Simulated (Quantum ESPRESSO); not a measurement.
# Band extrema and thermoelectric coefficients of CdF2, part 6 of 7

How do electrons and holes move in CdF2? Find the band edges, their curvature and the transport coefficients against doping.

Quantum ESPRESSO 7.5; DFT LDA, scalar-relativistic, plane waves, GBRV ultrasoft pseudopotentials.

So far. Step 4 (Ground state): At this level the gap is 2.93 eV on the k-mesh of the self-consistent run, which can miss the band edges. Step 6 (Bands along a path): On this path the gap is indirect, 2.91 eV, with the valence top at W and the conduction bottom at Γ. The least direct gap is 3.30 eV. The relaxed cell has a = 5.307 Å (conventional setting).

### Step 9. Effective masses

The curvature is taken from levels at small steps around each extremum, in 13 directions and at two step lengths.

File bands.in:

```
&control
  verbosity = 'high'
   calculation = 'bands'
   prefix = 'x'
   outdir = './tmp'
   pseudo_dir = './pseudo'
/
&system
  nbnd = 22
   ibrav = 0
   nat = 3
   ntyp = 2
   ecutwfc = 45.0
   ecutrho = 270.0
   occupations = 'fixed'
/
&electrons
  diago_full_acc = .true.
  diago_thr_init = 1.0d-9
   conv_thr = 1.0d-12
   mixing_beta = 0.7
   electron_maxstep = 100
/
ATOMIC_SPECIES
 Cd    112.4140  Cd.upf
 F      18.9984  F.upf
CELL_PARAMETERS angstrom
     0.000000000    2.653749197    2.653749197
     2.653749197    0.000000000    2.653749197
     2.653749197    2.653749197    0.000000000
ATOMIC_POSITIONS crystal
 Cd     0.000000000   0.000000000   0.000000000
 F      0.250000000   0.250000000   0.250000000
 F      0.750000000   0.750000000   0.750000000
K_POINTS crystal
 159
   0.000000000  0.000000000  0.000000000 1
   0.000000000  0.003378858  0.003378858 1
   0.003378858  0.000000000  0.003378858 1
   0.003378858  0.003378858  0.000000000 1
   0.002389214  0.002389214  0.004778427 1
  -0.002389214  0.002389214  0.000000000 1
   0.002389214  0.004778427  0.002389214 1
  -0.002389214  0.000000000  0.002389214 1
      [... 151 more points cut here ...]
```

The run is started by

```bash
$ OMP_NUM_THREADS=1 mpirun -n 4 pw.x -nk 4 -in bands.in > bands.out
```

The program printed:

```text
[banner, memory and clock lines left out]
Program PWSCF v.7.5

     Atomic positions and unit cell read from directory:
     ./tmp/x.save/

     Message from routine setup:
     using ibrav=0 with symmetry is DISCOURAGED, use correct ibrav instead

     G-vector sticks info

     bravais-lattice index     =            0
     lattice parameter (alat)  =       7.0921  a.u.
     unit-cell volume          =     252.2355 (a.u.)^3
     number of atoms/cell      =            3
     number of atomic types    =            2
     number of electrons       =        26.00
     number of Kohn-Sham states=           22
     kinetic-energy cutoff     =      45.0000  Ry
     charge density cutoff     =     270.0000  Ry
     Exchange-correlation=  SLA  PZ   NOGX NOGC
                           (   1   1   0   0   0   0   0)

     celldm(1)=   7.092082  celldm(2)=   0.000000  celldm(3)=   0.000000
     celldm(4)=   0.000000  celldm(5)=   0.000000  celldm(6)=   0.000000

     crystal axes: (cart. coord. in units of alat)
               a(1) = (   0.000000   0.707107   0.707107 )
               a(2) = (   0.707107   0.000000   0.707107 )
               a(3) = (   0.707107   0.707107   0.000000 )

     reciprocal axes: (cart. coord. in units 2 pi/alat)
               b(1) = ( -0.707107  0.707107  0.707107 )
               b(2) = (  0.707107 -0.707107  0.707107 )
               b(3) = (  0.707107  0.707107 -0.707107 )

     PseudoPot. # 1 for Cd read from file:
     ./pseudo/Cd.upf
     Pseudo is Ultrasoft + core correction, Zval = 12.0
     Using radial grid of  889 points,  6 beta functions with:
                l(1) =   0
                l(2) =   0
                l(3) =   1
                l(4) =   1
                l(5) =   2
                l(6) =   2
     Q(r) pseudized with  6 coefficients,  rinner =    1.000   1.000   1.000
                                                       1.000   1.000

     PseudoPot. # 2 for F  read from file:
     ./pseudo/F.upf
     Pseudo is Ultrasoft, Zval =  7.0
     Using radial grid of  799 points,  4 beta functions with:
                l(1) =   0
                l(2) =   0
                l(3) =   1
                l(4) =   1
     Q(r) pseudized with  8 coefficients,  rinner =    0.950   0.950   0.950

     atomic species   valence    mass     pseudopotential
     Cd               12.00   112.41400     Cd( 1.00)
     F                 7.00    18.99840     F ( 1.00)

     48 Sym. Ops., with inversion, found

   Cartesian axes

     site n.     atom                  positions (alat units)
         1        Cd     tau(   1) = (   0.0000000   0.0000000   0.0000000  )
         2        F      tau(   2) = (   0.3535534   0.3535534   0.3535534  )
         3        F      tau(   3) = (   1.0606602   1.0606602   1.0606602  )

   Crystallographic axes

     site n.     atom                  positions (cryst. coord.)
         1        Cd     tau(   1) = (  0.0000000  0.0000000  0.0000000  )
         2        F      tau(   2) = (  0.2500000  0.2500000  0.2500000  )
         3        F      tau(   3) = (  0.7500000  0.7500000  0.7500000  )

     number of k points=   159
                       cart. coord. in units 2pi/alat
        k(    1) = (   0.0000000   0.0000000   0.0000000), wk =   0.0125786
        k(    2) = (   0.0047784  -0.0000000   0.0000000), wk =   0.0125786
        k(    3) = (  -0.0000000   0.0047784   0.0000000), wk =   0.0125786
        k(    4) = (   0.0000000  -0.0000000   0.0047784), wk =   0.0125786
        k(    5) = (   0.0033789   0.0033789   0.0000000), wk =   0.0125786
        k(    6) = (   0.0033789  -0.0033789   0.0000000), wk =   0.0125786
        [...]

                       cryst. coord.
        k(    1) = (   0.0000000   0.0000000   0.0000000), wk =   0.0125786
        k(    2) = (   0.0000000   0.0033789   0.0033789), wk =   0.0125786
        k(    3) = (   0.0033789   0.0000000   0.0033789), wk =   0.0125786
        k(    4) = (   0.0033789   0.0033789   0.0000000), wk =   0.0125786
        k(    5) = (   0.0023892   0.0023892   0.0047784), wk =   0.0125786
        k(    6) = (  -0.0023892   0.0023892   0.0000000), wk =   0.0125786
        [...]

     Dense  grid:    18883 G-vectors     FFT dimensions: (  40,  40,  40)

     Smooth grid:    10177 G-vectors     FFT dimensions: (  32,  32,  32)

     Dynamical RAM for                 wfc:       0.43 MB

     Dynamical RAM for     wfc (w. buffer):       0.43 MB

     Dynamical RAM for           str. fact:       0.58 MB

     Dynamical RAM for           local pot:       0.00 MB

     Dynamical RAM for          nlocal pot:       0.67 MB

     Dynamical RAM for                qrad:       2.64 MB

     Dynamical RAM for          rho,v,vnew:       2.33 MB

     Dynamical RAM for           G-vectors:       1.16 MB

     Dynamical RAM for          h,s,v(r/c):       0.09 MB

     Dynamical RAM for          <psi|beta>:       0.01 MB

     Dynamical RAM for                 psi:       0.86 MB

     Dynamical RAM for                hpsi:       0.86 MB

     Dynamical RAM for                spsi:       0.86 MB

     Dynamical RAM for      wfcinit/wfcrot:       0.87 MB

     Dynamical RAM for           addusdens:      13.76 MB

     The potential is recalculated from file :
     ./tmp/x.save/charge-density

     negative rho (up, down):  2.076E-02 0.000E+00
     Starting wfcs are   17 randomized atomic wfcs +    5 random wfcs

     Band Structure Calculation
     Davidson diagonalization with overlap

     Computing kpt #:     1  of    40 on this pool

     Computing kpt #:     2  of    40 on this pool

     Computing kpt #:     3  of    40 on this pool

     Computing kpt #:     4  of    40 on this pool

     Computing kpt #:     5  of    40 on this pool

     Computing kpt #:     6  of    40 on this pool

     Computing kpt #:     7  of    40 on this pool

     Computing kpt #:     8  of    40 on this pool

     Computing kpt #:     9  of    40 on this pool

     Computing kpt #:    10  of    40 on this pool

     Computing kpt #:    11  of    40 on this pool

     Computing kpt #:    12  of    40 on this pool

     Computing kpt #:    13  of    40 on this pool

     Computing kpt #:    14  of    40 on this pool

     Computing kpt #:    15  of    40 on this pool

     Computing kpt #:    16  of    40 on this pool

[...]
Computing kpt #:    33  of    40 on this pool

     Computing kpt #:    34  of    40 on this pool
     c_bands:  2 eigenvalues not converged

     Computing kpt #:    35  of    40 on this pool
     c_bands:  1 eigenvalues not converged

     Computing kpt #:    36  of    40 on this pool

     Computing kpt #:    37  of    40 on this pool

     Computing kpt #:    38  of    40 on this pool

     Computing kpt #:    39  of    40 on this pool

     Computing kpt #:    40  of    40 on this pool

     ethr =  1.00E-09,  avg # of iterations = 54.6

     End of band structure calculation

          k = 0.0000 0.0000 0.0000 (  1243 PWs)   bands (ev):

   -15.7672 -14.4531  -0.7940  -0.7940  -0.7940   0.7128   0.7128   3.8320
     3.8320   3.8320   4.6028   4.6028   4.6028   7.9056  17.4604  17.4604
    17.4604  22.4668  24.9564  24.9564  28.7026  28.7026

          k = 0.0048-0.0000 0.0000 (  1243 PWs)   bands (ev):

   -15.7671 -14.4532  -0.7939  -0.7939  -0.7938   0.7127   0.7128   3.8314
     3.8318   3.8318   4.6028   4.6028   4.6028   7.9063  17.4595  17.4606
    17.4606  22.4681  24.9553  24.9565  28.7021  28.7028

          k =-0.0000 0.0048 0.0000 (  1243 PWs)   bands (ev):

   -15.7671 -14.4532  -0.7939  -0.7939  -0.7938   0.7127   0.7128   3.8314
     3.8318   3.8318   4.6028   4.6028   4.6028   7.9063  17.4595  17.4606
    17.4606  22.4681  24.9553  24.9565  28.7021  28.7028

          k = 0.0000-0.0000 0.0048 (  1243 PWs)   bands (ev):

   -15.7671 -14.4532  -0.7939  -0.7939  -0.7938   0.7127   0.7128   3.8314
     3.8318   3.8318   4.6028   4.6028   4.6028   7.9063  17.4595  17.4606
    17.4606  22.4681  24.9553  24.9565  28.7021  28.7028

     [... levels at further points cut ...]
          k = 0.0103-0.0103-0.0103 (  1249 PWs)   bands (ev):

   -15.7663 -14.4539  -0.7930  -0.7930  -0.7913   0.7124   0.7124   3.8231
     3.8308   3.8308   4.6017   4.6026   4.6026   7.9150  17.4476  17.4640
    17.4640  22.4854  24.9492  24.9492  28.7007  28.7019

     XML data file, pseudopotentials, collected wavefunctions
```

It took 15 s on 4 MPI ranks of Arm Neoverse V1, shared host; peak memory 0.08 GiB.

Numbers from this step:

```
gap                             : 2.913 eV
least direct gap at the extrema : 3.303 eV
```

Principal masses from central differences at 0.008 and 0.03 1/Å; none where several bands meet, where no mass tensor could be fitted or where the gap at the point is too small for a parabola; 0.04 and 0.08 1/Å away from Γ, extrapolated to zero step, since the plane-wave count jumps with k. Band extrema:

```
      band  point    k1    k2     k3  valleys in the zone  degeneracy  E - E_VBM (eV)  direct gap there (eV)  m1 (m_e)  m2 (m_e)  m3 (m_e)  DOS mass of one valley (m_e)  conductivity mass (m_e)  non-parabolicity (1/eV)
conduction      Γ     0     0      0                    1           1           2.913                  3.303     0.366     0.366     0.366                         0.366                    0.366                        -
   valence      W  0.25  -0.5  -0.25                    6           1               0                  8.149      2.18      2.18      6.41                          3.13                      2.8                        -
   valence      Γ     0     0      0                    1           3         -0.3903                  3.303         -         -         -                             -                        -                        -
```

Cartesian directions of the cell. Directional masses, by row:

```
      band  point  branch from the edge  offset from the edge (eV)  m along 100 (m_e)  m along 010 (m_e)  m along 001 (m_e)  m along 110 (m_e)  m along 101 (m_e)  m along 011 (m_e)  m along 111 (m_e)
conduction      Γ                     1                          0              0.366              0.366              0.366              0.366              0.366              0.366              0.366
   valence      W                     1                          0               2.19               6.41               2.19               3.26               2.18               3.26                2.8
   valence      Γ                     1                          0               14.3               14.3               14.3                  -                  -                  -               14.1
   valence      Γ                     2                          0               5.06               5.06               5.06               4.86               4.86               4.86               14.1
   valence      Γ                     3                          0               5.06               5.06               5.06               3.87               3.87               3.87               3.01
```

Band alignment, in eV, zero at the valence-band maximum:

```
              energy (eV)
conduction Γ         2.91
   valence W         0.00
   valence Γ        -0.39
   valence Γ        -0.39
   valence Γ        -0.39
```

The refined gap is 2.913 eV, 22 meV under the value on the ground-state mesh, which misses an extremum.

(Part 6 of 7 ends here.)

[Launcher and loader lines and one remark on files are left out of these logs.]

[Logs are printed without paths, hosts, clocks, repeated set-up lines and the standing remarks that a program may print on its own settings, such as how far it seeks lower states.]

[Hosts, paths, dates, database ids (printed as entryN), source tags and the programs' standing remarks are cut or masked in the printed files.]
